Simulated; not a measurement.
# MgF2 (P4_2/mnm): As_Mg, q = +2

How does the lattice of MgF2 (P4_2/mnm) respond to As_Mg at charge +2, and which states lie at the filling edge? The model is a cell of 72 host atoms with 1 Mg taken out and 1 As put in.

Calculated with an electronic-structure code; plane-wave PAW DFT, PBEsol; relaxation and single points of a defect supercell at fixed charge in a uniform background.

**1. Set-up**

The cell holds 72 atoms: 23 Mg, 48 F and 1 As. Its edges and angles: a = 9.279 Å, b = 9.279 Å, c = 9.191 Å, α = 90.0°, β = 90.0°, γ = 90.0°. It derives from MgF2 (space group P4_2/mnm). Nearest the centre at fractional (0.500, 0.500, 0.667): As68 at 0.00 Å, F15 at 1.99 Å, F71 at 1.99 Å, F28 at 2.00 Å, F54 at 2.00 Å, F34 at 2.00 Å, F48 at 2.00 Å, Mg62 at 3.06 Å. The cell carries charge +2.

The host's dielectric constants go in as inputs: (2.03, 2.03, 2.06) for the electrons alone, (5.73, 5.73, 4.84) with the ions, from a response run on this crystal (DFPT, PBEsol) at that run's own cell.

The cell's shortest repeat is 9.2 Å.

The run is spin-polarised, with the moment locked to 1 μB.

**2. Relaxing the atoms, PBEsol**

Each atom starts 0.05 Å or so off its site in a random direction: a symmetric start keeps its symmetry, and would miss off-centre moves and Jahn–Teller distortions. Forces are taken at one point at (¼, ¼, ¼). The cell holds 2 electrons fewer than the neutral one, with a uniform background that keeps it neutral on the whole. The electron count is odd, so at least one spin is unpaired; this run locks the moment at 1 μB.

qp2_M1.relax/input.yaml reads:

```yaml
crystal:
  lattice:
    - [9.27873723, 0.0, 0.0]
    - [0.0, 9.27873723, 0.0]
    - [0.0, 0.0, 9.19092355]
  atoms:
    - { symbol: Mg, position: [0.25, 0.25, 0.16666667] }
    - { symbol: Mg, position: [0.0, 0.0, 0.0] }
    - { symbol: F, position: [0.34826869, 0.34826869, 0.0] }
    - { symbol: F, position: [0.40173131, 0.09826869, 0.16666667] }
    - { symbol: F, position: [0.15173131, 0.15173131, 0.0] }
    - { symbol: F, position: [0.09826869, 0.40173131, 0.16666667] }
    - { symbol: Mg, position: [0.25, 0.25, 0.5] }
    - { symbol: Mg, position: [0.0, 0.0, 0.33333333] }
    - { symbol: F, position: [0.34826869, 0.34826869, 0.33333333] }
    - { symbol: F, position: [0.40173131, 0.09826869, 0.5] }
    - { symbol: F, position: [0.15173131, 0.15173131, 0.33333333] }
    - { symbol: F, position: [0.09826869, 0.40173131, 0.5] }
    - { symbol: Mg, position: [0.25, 0.25, 0.83333333] }
    - { symbol: Mg, position: [0.0, 0.0, 0.66666667] }
    - { symbol: F, position: [0.34826869, 0.34826869, 0.66666667] }
    - { symbol: F, position: [0.40173131, 0.09826869, 0.83333333] }
    - { symbol: F, position: [0.15173131, 0.15173131, 0.66666667] }
    - { symbol: F, position: [0.09826869, 0.40173131, 0.83333333] }
    - { symbol: Mg, position: [0.25, 0.75, 0.16666667] }
    - { symbol: Mg, position: [0.0, 0.5, 0.0] }
    - { symbol: F, position: [0.34826869, 0.84826869, 0.0] }
    - { symbol: F, position: [0.40173131, 0.59826869, 0.16666667] }
    - { symbol: F, position: [0.15173131, 0.65173131, 0.0] }
    - { symbol: F, position: [0.09826869, 0.90173131, 0.16666667] }
    - { symbol: Mg, position: [0.25, 0.75, 0.5] }
    - { symbol: Mg, position: [0.0, 0.5, 0.33333333] }
    - { symbol: F, position: [0.34826869, 0.84826869, 0.33333333] }
    - { symbol: F, position: [0.40173131, 0.59826869, 0.5] }
    - { symbol: F, position: [0.15173131, 0.65173131, 0.33333333] }
    - { symbol: F, position: [0.09826869, 0.90173131, 0.5] }
    - { symbol: Mg, position: [0.25, 0.75, 0.83333333] }
    - { symbol: Mg, position: [0.0, 0.5, 0.66666667] }
    - { symbol: F, position: [0.34826869, 0.84826869, 0.66666667] }
    - { symbol: F, position: [0.40173131, 0.59826869, 0.83333333] }
    - { symbol: F, position: [0.15173131, 0.65173131, 0.66666667] }
    - { symbol: F, position: [0.09826869, 0.90173131, 0.83333333] }
    - { symbol: Mg, position: [0.75, 0.25, 0.16666667] }
    - { symbol: Mg, position: [0.5, 0.0, 0.0] }
    - { symbol: F, position: [0.84826869, 0.34826869, 0.0] }
    - { symbol: F, position: [0.90173131, 0.09826869, 0.16666667] }
    - { symbol: F, position: [0.65173131, 0.15173131, 0.0] }
    - { symbol: F, position: [0.59826869, 0.40173131, 0.16666667] }
    - { symbol: Mg, position: [0.75, 0.25, 0.5] }
    - { symbol: Mg, position: [0.5, 0.0, 0.33333333] }
    - { symbol: F, position: [0.84826869, 0.34826869, 0.33333333] }
    - { symbol: F, position: [0.90173131, 0.09826869, 0.5] }
    - { symbol: F, position: [0.65173131, 0.15173131, 0.33333333] }
    - { symbol: F, position: [0.59826869, 0.40173131, 0.5] }
    - { symbol: Mg, position: [0.75, 0.25, 0.83333333] }
    - { symbol: Mg, position: [0.5, 0.0, 0.66666667] }
    - { symbol: F, position: [0.84826869, 0.34826869, 0.66666667] }
    - { symbol: F, position: [0.90173131, 0.09826869, 0.83333333] }
    - { symbol: F, position: [0.65173131, 0.15173131, 0.66666667] }
    - { symbol: F, position: [0.59826869, 0.40173131, 0.83333333] }
    - { symbol: Mg, position: [0.75, 0.75, 0.16666667] }
    - { symbol: Mg, position: [0.5, 0.5, 0.0] }
    - { symbol: F, position: [0.84826869, 0.84826869, 0.0] }
    - { symbol: F, position: [0.90173131, 0.59826869, 0.16666667] }
    - { symbol: F, position: [0.65173131, 0.65173131, 0.0] }
    - { symbol: F, position: [0.59826869, 0.90173131, 0.16666667] }
    - { symbol: Mg, position: [0.75, 0.75, 0.5] }
    - { symbol: Mg, position: [0.5, 0.5, 0.33333333] }
    - { symbol: F, position: [0.84826869, 0.84826869, 0.33333333] }
    - { symbol: F, position: [0.90173131, 0.59826869, 0.5] }
    - { symbol: F, position: [0.65173131, 0.65173131, 0.33333333] }
    - { symbol: F, position: [0.59826869, 0.90173131, 0.5] }
    - { symbol: Mg, position: [0.75, 0.75, 0.83333333] }
    - { symbol: As, position: [0.5, 0.5, 0.66666667] }
    - { symbol: F, position: [0.84826869, 0.84826869, 0.66666667] }
    - { symbol: F, position: [0.90173131, 0.59826869, 0.83333333] }
    - { symbol: F, position: [0.65173131, 0.65173131, 0.66666667] }
    - { symbol: F, position: [0.59826869, 0.90173131, 0.83333333] }
  host:
    repeats: [2, 2, 3]
    atoms:
      - { symbol: Mg, position: [0.5, 0.5, 0.5] }
      - { symbol: Mg, position: [0.0, 0.0, 0.0] }
      - { symbol: F, position: [0.69653738, 0.69653738, 0.0] }
      - { symbol: F, position: [0.80346262, 0.19653738, 0.5] }
      - { symbol: F, position: [0.30346262, 0.30346262, 0.0] }
      - { symbol: F, position: [0.19653738, 0.80346262, 0.5] }
total_charge: 2
basis:
  ecutwfc: 420
  xc_grid: 2
hamiltonian:
  xc: pbesol
  pseudopotentials: { kind: paw, paw: { folder: soft_1 }, xc_functional: pbe }
kpoints:
  mp_grid: { grid: [1, 1, 1], shift: [0.25, 0.25, 0.25] }
magnetization:
  spin_polarized: true
  initial_magnetization: 1
  spin_locking: { lock_magnetization: hard }
scf:
  occupations: { method: fixed }
  max_iter: 60
output:
  forces: true
  charged_corrections:
    epsilon: [2.03, 2.03, 2.06]
    static_epsilon: [5.73, 5.73, 4.84]
    defect_position: [0.5, 0.5, 0.666667]
relax:
  f_tol: 0.02
  max_steps: 80
  random_displacement: { amplitude: 0.05, seed: 6222 }
checkpoint:
  write: "../qp2_M1.relax.run"
  compress: false
  write_wavefunctions: true
  write_every: 100000
```

Command:

```console
> dft run input.yaml --threads 4 --pin off --max-ram 15073MiB --backend cpu --events-out ev --progress --plain --runs-dir out
```

Numbers of over 12 decimals in the logs are rounded to 6 here.

What it wrote:

```text
[... repeated set-up lines and file paths are left out, and long positions are rounded to six places ...]
Engine: dft, x86_64-unknown-linux-gnu
Pseudopotentials: kind: paw
Pseudopotential: Mg, paw, valence charge 10, recommended cutoff 420 eV (normal), soft_1/Mg.paw
Pseudopotential: F, paw, valence charge 7, recommended cutoff 420 eV (normal), soft_1/F.paw
Pseudopotential: As, paw, valence charge 15, recommended cutoff 420 eV (normal), soft_1/As.paw
Functional definition: PBEsol
  exchange = pbesol_x
  correlation = pbesol_c
Crystal: 72 atoms, lattice volume = 791.292 Å³
Basis set: ecut = 420 eV, 15483 PW (Γ), exchange–correlation on 128×128×128 points (8 copies of the dense FFT grid, shifted against one another)
Bands: 362, of which v1, the nominal top of the filled ones, is band 290 counted from 1 (289 counted from 0)
Symmetry: 1 space group operations
k-points: 1
Non-local potential: Mg, projectors of the file, l = 0: 3, l = 1: 2, l = 2: 1
Non-local potential: F, projectors of the file, l = 0: 2, l = 1: 2, l = 2: 1
Non-local potential: As, projectors of the file, l = 0: 2, l = 1: 2, l = 2: 3, l = 3: 1
PAW form: soft (Blöchl's): semilocal exchange-correlation on the pseudo side does not see the compensation charge
PAW frozen core: Mg, regenerated for the run's functional, and the local potential with it (the file was generated under x = pbe(κ = 0.804, μ = 0.219515), c = pbe(β = 0.066725))
PAW frozen core: F, regenerated for the run's functional, and the local potential with it (the file was generated under x = pbe(κ = 0.804, μ = 0.219515), c = pbe(β = 0.066725))
PAW frozen core: As, regenerated for the run's functional, and the local potential with it (the file was generated under x = pbe(κ = 0.804, μ = 0.219515), c = pbe(β = 0.066725))
PAW one-centre angular grid: Mg, 110 points (default); XC on 64 Gauss nodes
PAW one-centre angular grid: F, 110 points (default); XC on 64 Gauss nodes
PAW one-centre angular grid: As, 590 points (default); XC on 64 Gauss nodes
Initial density: superposition of atomic densities (chi_scale 0.1, normalization cell, long waves kept (reshape's long-wave potential 0.07 eV rms))
Starting moments: Σ|m| = 1 μB on 72 of 72 sites
Initial wavefunctions: pseudopotential atomic-orbital guess
Functional: x = pbesol(κ = 0.804, μ = 0.123457), c = pbesol(β = 0.046)
SCF iter   1: F=—  HF=-87362.572637 eV  |F-HF|=—  |Δ(HF+E_count)|=         —  Δρ=6.15e-2 (↑5.74e-2 ↓6.15e-2)  dr2=7.97e1  dr2_m=2.39e-1  M=1.000 μB ∫|m|=1.085 μB  β_m=0.30  ethr=3.10e-3  ⟨swp⟩=5.0  Hψ=2142  notcnv=0  defer=140
preconditioner: auto → Resta (q_TF=auto, 2.590 Å⁻¹)  ε∞=3.0  [insulator: Δε(μ)=1.859 eV  Ē_g=18.210 eV  n_scr=250 (ndim 8)  ℏωp=25.9 eV  f_vac=0.005  ε∞_Penn≈3.0]
spin=Collinear: Resta preconditioning applied to the charge; magnetization (m = ρ↑ − ρ↓) channel mixes plain (no charge-response kernel on spin).
SCF iter   2: F=—  HF=-87344.503904 eV  |F-HF|=—  |Δ(HF+E_count)|=    1.81e1  Δρ=3.76e-2 (↑3.50e-2 ↓3.76e-2)  dr2=3.47e1  dr2_m=1.31e-1  M=1.000 μB ∫|m|=1.083 μB  β_m=0.52  ethr=3.10e-3  ⟨swp⟩=2.5  Hψ=1317  notcnv=0  defer=136
SCF iter   3: F=—  HF=-87333.890710 eV  |F-HF|=—  |Δ(HF+E_count)|=    1.06e1  Δρ=1.56e-2 (↑9.44e-3 ↓1.56e-2)  dr2=4.87e0  dr2_m=2.95e-1  M=1.000 μB ∫|m|=1.105 μB  β_m=0.60  ethr=3.10e-3  ⟨swp⟩=2.0  Hψ=1315  notcnv=0  defer=140
SCF iter   4: F=—  HF=-87333.630731 eV  |F-HF|=—  |Δ(HF+E_count)|=   2.60e-1  Δρ=1.33e-2 (↑5.86e-3 ↓1.33e-2)  dr2=2.98e0  dr2_m=1.60e-1  M=1.000 μB ∫|m|=1.137 μB  β_m=0.53  ethr=8.40e-4  ⟨swp⟩=3.0  Hψ=1180  notcnv=0  defer=141
SCF iter   5: F=—  HF=-87332.919821 eV  |F-HF|=—  |Δ(HF+E_count)|=   7.11e-1  Δρ=5.46e-3 (↑2.13e-3 ↓5.46e-3)  dr2=5.30e-1  dr2_m=5.47e-2  M=1.000 μB ∫|m|=1.111 μB  β_m=0.67  ethr=5.15e-4  ⟨swp⟩=2.0  Hψ=1119  notcnv=0  defer=141
SCF iter   6: F=—  HF=-87333.045101 eV  |F-HF|=—  |Δ(HF+E_count)|=   1.25e-1  Δρ=9.69e-3 (↑1.07e-3 ↓9.69e-3)  dr2=1.27e0  dr2_m=1.69e-1  M=1.000 μB ∫|m|=1.116 μB  β_m=0.61  ethr=9.16e-5  ⟨swp⟩=3.0  Hψ=781  notcnv=0  defer=141  recentre
SCF iter   7: F=—  HF=-87332.916594 eV  |F-HF|=—  |Δ(HF+E_count)|=   1.29e-1  Δρ=3.56e-3 (↑1.26e-3 ↓3.56e-3)  dr2=1.89e-1  dr2_m=1.72e-2  M=1.000 μB ∫|m|=1.096 μB  β_m=0.52  ethr=9.16e-5  ⟨swp⟩=3.0  Hψ=876  notcnv=0  defer=141
SCF iter   8: F=—  HF=-87332.912357 eV  |F-HF|=—  |Δ(HF+E_count)|=   4.24e-3  Δρ=5.66e-3 (↑3.84e-4 ↓5.66e-3)  dr2=4.43e-1  dr2_m=5.75e-2  M=1.000 μB ∫|m|=1.086 μB  β_m=0.66  ethr=3.27e-5  ⟨swp⟩=2.0  Hψ=778  notcnv=0  defer=141  recentre
SCF iter   9: F=—  HF=-87332.938255 eV  |F-HF|=—  |Δ(HF+E_count)|=   2.59e-2  Δρ=5.73e-3 (↑5.90e-4 ↓5.73e-3)  dr2=4.69e-1  dr2_m=5.91e-2  M=1.000 μB ∫|m|=1.117 μB  β_m=0.53  ethr=3.27e-5  ⟨swp⟩=2.5  Hψ=595  notcnv=0  defer=141
SCF iter  10: F=—  HF=-87332.928879 eV  |F-HF|=—  |Δ(HF+E_count)|=   9.38e-3  Δρ=5.25e-3 (↑2.07e-4 ↓5.25e-3)  dr2=3.90e-1  dr2_m=4.99e-2  M=1.000 μB ∫|m|=1.113 μB  β_m=0.65  ethr=3.27e-5  ⟨swp⟩=2.0  Hψ=591  notcnv=0  defer=141
SCF iter  11: F=—  HF=-87332.911198 eV  |F-HF|=—  |Δ(HF+E_count)|=   1.77e-2  Δρ=1.21e-3 (↑7.34e-5 ↓1.21e-3)  dr2=1.21e-2  dr2_m=2.65e-3  M=1.000 μB ∫|m|=1.084 μB  β_m=0.77  ethr=3.27e-5  ⟨swp⟩=2.0  Hψ=591  notcnv=0  defer=141
SCF iter  12: F=—  HF=-87332.916821 eV  |F-HF|=—  |Δ(HF+E_count)|=   5.62e-3  Δρ=4.59e-3 (↑1.73e-4 ↓4.59e-3)  dr2=2.96e-1  dr2_m=3.78e-2  M=1.000 μB ∫|m|=1.108 μB  β_m=0.77  ethr=2.09e-6  ⟨swp⟩=1.0  Hψ=774  notcnv=0  defer=140
SCF iter  13: F=—  HF=-87332.913689 eV  |F-HF|=—  |Δ(HF+E_count)|=   3.13e-3  Δρ=5.42e-3 (↑1.30e-4 ↓5.42e-3)  dr2=4.22e-1  dr2_m=5.30e-2  M=1.000 μB ∫|m|=1.086 μB  β_m=0.48  ethr=2.09e-6  ⟨swp⟩=2.0  Hψ=739  notcnv=0  defer=141
SCF iter  14: F=—  HF=-87332.910578 eV  |F-HF|=—  |Δ(HF+E_count)|=   3.11e-3  Δρ=1.76e-3 (↑6.12e-5 ↓1.76e-3)  dr2=4.21e-2  dr2_m=5.59e-3  M=1.000 μB ∫|m|=1.082 μB  β_m=0.44  ethr=2.09e-6  ⟨swp⟩=1.0  Hψ=587  notcnv=0  defer=140
SCF iter  15: F=—  HF=-87332.910799 eV  |F-HF|=—  |Δ(HF+E_count)|=   2.21e-4  Δρ=2.36e-3 (↑3.77e-5 ↓2.36e-3)  dr2=7.98e-2  dr2_m=1.01e-2  M=1.000 μB ∫|m|=1.093 μB  β_m=0.50  ethr=2.09e-6  ⟨swp⟩=1.0  Hψ=587  notcnv=0  defer=137
SCF iter  16: F=—  HF=-87332.911849 eV  |F-HF|=—  |Δ(HF+E_count)|=   1.05e-3  Δρ=5.20e-3 (↑5.32e-5 ↓5.20e-3)  dr2=3.85e-1  dr2_m=4.90e-2  M=1.000 μB ∫|m|=1.086 μB  β_m=0.30  ethr=2.09e-6  ⟨swp⟩=1.0  Hψ=587  notcnv=0  defer=137  recentre
SCF iter  17: F=—  HF=-87332.910146 eV  |F-HF|=—  |Δ(HF+E_count)|=   1.70e-3  Δρ=3.80e-4 (↑2.25e-5 ↓3.80e-4)  dr2=1.13e-3  dr2_m=2.65e-4  M=1.000 μB ∫|m|=1.084 μB  β_m=0.31  ethr=2.09e-6  ⟨swp⟩=1.0  Hψ=587  notcnv=0  defer=137
[...]
relax step   3: F+E_penalty+E_count = -87333.99629053 eV  Δ(F+E_penalty+E_count) = -2.151e-1 eV  max|allowed force component| = 1.635e0 eV/Å  Δτ_max = 0.2000 Å  (6 SCF iters, dr2 threshold 1.00e-4 eV, accepted)
relax step   4: F+E_penalty+E_count = -87335.04213566 eV  Δ(F+E_penalty+E_count) = -1.046e0 eV  max|allowed force component| = 2.546e-1 eV/Å  Δτ_max = 0.1128 Å  (6 SCF iters, dr2 threshold 1.00e-4 eV, accepted)
relax step   5: F+E_penalty+E_count = -87335.07153968 eV  Δ(F+E_penalty+E_count) = -2.940e-2 eV  max|allowed force component| = 1.114e-1 eV/Å  Δτ_max = 0.0175 Å  (6 SCF iters, dr2 threshold 4.05e-6 eV, accepted)
relax step   6: F+E_penalty+E_count = -87335.07618890 eV  Δ(F+E_penalty+E_count) = -4.649e-3 eV  max|allowed force component| = 5.988e-2 eV/Å  Δτ_max = 0.0092 Å  (6 SCF iters, dr2 threshold 7.76e-7 eV, accepted)
relax step   7: F+E_penalty+E_count = -87335.07691643 eV  Δ(F+E_penalty+E_count) = -7.275e-4 eV  max|allowed force component| = 2.811e-2 eV/Å  Δτ_max = 0.0055 Å  (5 SCF iters, dr2 threshold 6.87e-7 eV, accepted)
SCF iter   1: F=—  HF=-87335.075603 eV  |F-HF|=—  |Δ(HF+E_count)|=         —  Δρ=3.41e-4 (↑2.80e-4 ↓3.41e-4)  dr2=1.23e-3  dr2_m=8.75e-5  M=1.000 μB ∫|m|=1.083 μB  β_m=0.30  ethr=1.89e-6  ⟨swp⟩=5.0  Hψ=1531  notcnv=0  defer=141
SCF iter   2: F=—  HF=-87335.075480 eV  |F-HF|=—  |Δ(HF+E_count)|=   1.23e-4  Δρ=2.43e-4 (↑1.89e-4 ↓2.43e-4)  dr2=5.67e-4  dr2_m=4.16e-5  M=1.000 μB ∫|m|=1.083 μB  β_m=0.60  ethr=2.12e-7  ⟨swp⟩=2.0  Hψ=1308  notcnv=0  defer=141
SCF iter   3: F=—  HF=-87335.075418 eV  |F-HF|=—  |Δ(HF+E_count)|=   6.25e-5  Δρ=4.58e-5 (↑4.58e-5 ↓4.39e-5)  dr2=4.34e-5  dr2_m=6.43e-7  M=1.000 μB ∫|m|=1.083 μB  β_m=0.55  ethr=9.78e-8  ⟨swp⟩=2.0  Hψ=1148  notcnv=0  defer=141
SCF iter   4: F=—  HF=-87335.077210 eV  |F-HF|=—  |Δ(HF+E_count)|=   1.79e-3  Δρ=1.22e-5 (↑1.09e-5 ↓1.22e-5)  dr2=2.14e-6  dr2_m=4.67e-8  M=1.000 μB ∫|m|=1.083 μB  β_m=0.75  ethr=7.49e-9  ⟨swp⟩=2.0  Hψ=1053  notcnv=0  defer=136
SCF iter   5: F=—  HF=-87335.077211 eV  |F-HF|=—  |Δ(HF+E_count)|=   8.19e-7  Δρ=2.74e-6 (↑2.74e-6 ↓2.70e-6)  dr2=1.48e-7  dr2_m=2.13e-9  M=1.000 μB ∫|m|=1.083 μB  β_m=0.75  ethr=3.70e-10  ⟨swp⟩=2.0  Hψ=1090  notcnv=0  defer=136
SCF iter   6: F=-87335.077211 eV  HF=-87335.077211 eV  |F-HF|=2.24e-8  |Δ(HF+E_count)|=   1.14e-8  Δρ=1.50e-6 (↑1.38e-6 ↓1.50e-6)  dr2=4.02e-8  dr2_m=3.81e-10  M=1.000 μB ∫|m|=1.083 μB  ethr=1.73e-11  ⟨swp⟩=4.0  Hψ=2134  notcnv=0
SCF 8 converged in 6 iterations: F = -87335.077211 eV  dr2 = 4.02e-8
relax step   8: F+E_penalty+E_count = -87335.07721109 eV  Δ(F+E_penalty+E_count) = -2.947e-4 eV  max|allowed force component| = 1.866e-3 eV/Å  Δτ_max = 0.0058 Å  (6 SCF iters, accepted)
NSCF: frozen V_eff on 1 k-points
the band table was solved once a step of the walk had ended and its energy, with any forces and stress, was formed, with the checks that follow a solve (3054 applications of the Hamiltonian). They found nothing against the state; [...]
SCF converged after 6 iterations
Stability checked in part: among states of this total moment the steps that led to this state did not find it unstable. No probe was made; neither looks for a lower state of another moment (fixed_total_moment; see scf.lower_state_search)
Magnetization: 1.0000 μB (290.0000 up, 289.0000 down)
Absolute magnetization: 1.0606 μB (∫|ρ↑−ρ↓|, with the PAW one-centre terms)
Spin contamination: 0.0005 ħ² per cell (⟨S²⟩ above its minimum at these occupations)
Per-site moments (μB) at R_I (Å): [(7.1881971331882265e-6, 0.819709), (3.042828499984322e-6, 0.815804), (0.000340909, 0.810726), [... 69 left out ...]
Free energy (F): -87335.077211 eV
Harris-Foulkes:  -87335.077211 eV  (|F-HF|=2.24e-8)
Internal energy: -87335.077211 eV  (E = F + TS)
E sigma→0 (E₀):  -87335.077211 eV
Fermi energy:    3.733318 (↑ 3.733318, ↓ 2.386015) eV
--- Per-component energies (eV) ---
  E_band       = -9828.486858
  E_kinetic    = 11246.903348
  E_local      = -66780.167685  (includes V_loc(G=0)·N_el)
  E_nonlocal   = 8299.753132
  E_hartree    = 23784.129175
  E_xc         = -4331.977397
  E_vxc        = -5578.364195  (∫ρ·V_xc dr)
  E_paw        = -18155.517094  (= ΣΔE_a)
  E_vpaw       = -4584.905158  (= ΣTr[D̂ρ^β])
  E_aug_tail   = 0.029972  (compensation charges beyond the density's cutoff)
  E_ewald      = -41402.588173
  E_core_change = 4.357511  (= ΣΔE_core)
  E_smearing   = -0.000000  (= −TS)
  E_closure    = 0.000000  (closes the sum)
  E_deformation_potential = 25.875094  (in the stress; not in F)
  Σ components = -87335.077211   (vs F -87335.077211, Δ=0.00e0)
--- Forces (eV/Å), atoms counted from 1 ---
  atom   1  Mg    -0.00029516    -0.00010587     0.00021824
  atom   2  Mg     0.00110026    -0.00052164     0.00018685
  [... 12 atoms left out ...]
  atom  15  F      0.00057659    -0.00018627    -0.00096021
  [... 12 atoms left out ...]
  atom  28  F      0.00018540    -0.00030653    -0.00016927
  [... 5 atoms left out ...]
  atom  34  F      0.00038751     0.00015082     0.00034097
  atom  35  F      0.00002615    -0.00071778    -0.00007221
  [... 12 atoms left out ...]
  atom  48  F     -0.00047319     0.00021966     0.00062970
  [... 5 atoms left out ...]
  atom  54  F      0.00051554    -0.00016246     0.00027723
  [... 1 atom left out ...]
  atom  56  Mg    -0.00018298     0.00004434    -0.00088504
  [... 5 atoms left out ...]
  atom  62  Mg     0.00006909     0.00054498     0.00136273
  [... 5 atoms left out ...]
  atom  68  As    -0.00000388    -0.00025761    -0.00012092
  [... 2 atoms left out ...]
  atom  71  F     -0.00023397    -0.00047298     0.00049337
  [... 1 atom left out ...]
  max |Σ_I F_I| component: 1.73e-4 eV/Å
--- Charged-cell corrections in eV (Makov–Payne, q = +2.000 e, ε = [5.730, 5.730, 4.840]) ---
  F (periodic)     = -87335.077211  (uncorrected; the corrections below are reported, never added to it)
  E_corr1          = +1.627891  (monopole, q²α_M/2ε̄L, of the cell on which ε is isotropic)
  F Makov-Payne    = -87333.449320  (F + E_corr1; no measured alignment; for a localised charge, not one spread in a band: unchecked)
  no potential alignment in this run, which stands beside a crystal: run the host's input off dft write-host-input, and read the two finished runs by dft place-levels (neither reads a slab, a wire or a sheet, whose cell leaves a vacuum)
--- Band table (eV) ---
  k-point 0 ↑: bands = ["-68.5630", "-68.5607", "-68.0824", "-68.0823", [... 354 left out ...] "17.9120", "17.9315", "17.9642", "17.9991"]
  k-point 0 ↓: bands = ["-68.5630", "-68.5607", "-68.0822", "-68.0820", [... 354 left out ...] "17.9163", "17.9414", "17.9735", "18.0060"]
--- Relaxed structure (8 steps of the walk, 8 accepted, 0 SCFs on fresh bases) ---
  F+E_penalty+E_count = -87335.07721109 eV   max|allowed force component| = 1.866e-3 eV/Å
  atoms:
    - { symbol: Mg, position: [0.251367, 0.250982, 0.167250] }
    - { symbol: Mg, position: [-0.000135, -0.000456, 0.004111] }
    [... 12 atoms left out ...]
    - { symbol: F, position: [0.355314, 0.354977, 0.667258] }
    [... 12 atoms left out ...]
    - { symbol: F, position: [0.404673, 0.594711, 0.509836] }
    [... 5 atoms left out ...]
    - { symbol: F, position: [0.404688, 0.594723, 0.824642] }
    - { symbol: F, position: [0.154715, 0.650367, 0.667245] }
    [... 12 atoms left out ...]
    - { symbol: F, position: [0.595068, 0.404331, 0.509808] }
    [... 5 atoms left out ...]
    - { symbol: F, position: [0.595070, 0.404357, 0.824669] }
    [... 1 atom left out ...]
    - { symbol: Mg, position: [0.499880, 0.499537, 0.009570] }
    [... 5 atoms left out ...]
    - { symbol: Mg, position: [0.499886, 0.499503, 0.324907] }
    [... 5 atoms left out ...]
    - { symbol: As, position: [0.499872, 0.499537, 0.667238] }
    [... 2 atoms left out ...]
    - { symbol: F, position: [0.644447, 0.644103, 0.667256] }
    [... 1 atom left out ...]
```

Wall time 3.1 min (4 threads of Intel Xeon Platinum 8259CL at 2.50GHz (Skylake/Cascade Lake), shared host); peak memory 3.3 GiB; 12 min of CPU time.

(Part 1 of 2 ends here.)

[Logs are printed without paths, hosts, clocks, repeated set-up lines and the standing remarks that a program may print on its own settings, such as how far it seeks lower states.]

[Hosts, paths, dates, database ids (printed as entryN), source tags and the programs' standing remarks are cut or masked in the printed files.]

[A defect's name tells the site on which it was built; relaxed atoms can leave that site.]

[For some hosts the program warned that the k-mesh of the response run may be too coarse for force constants and the static dielectric constant; such warnings are not shown here.]
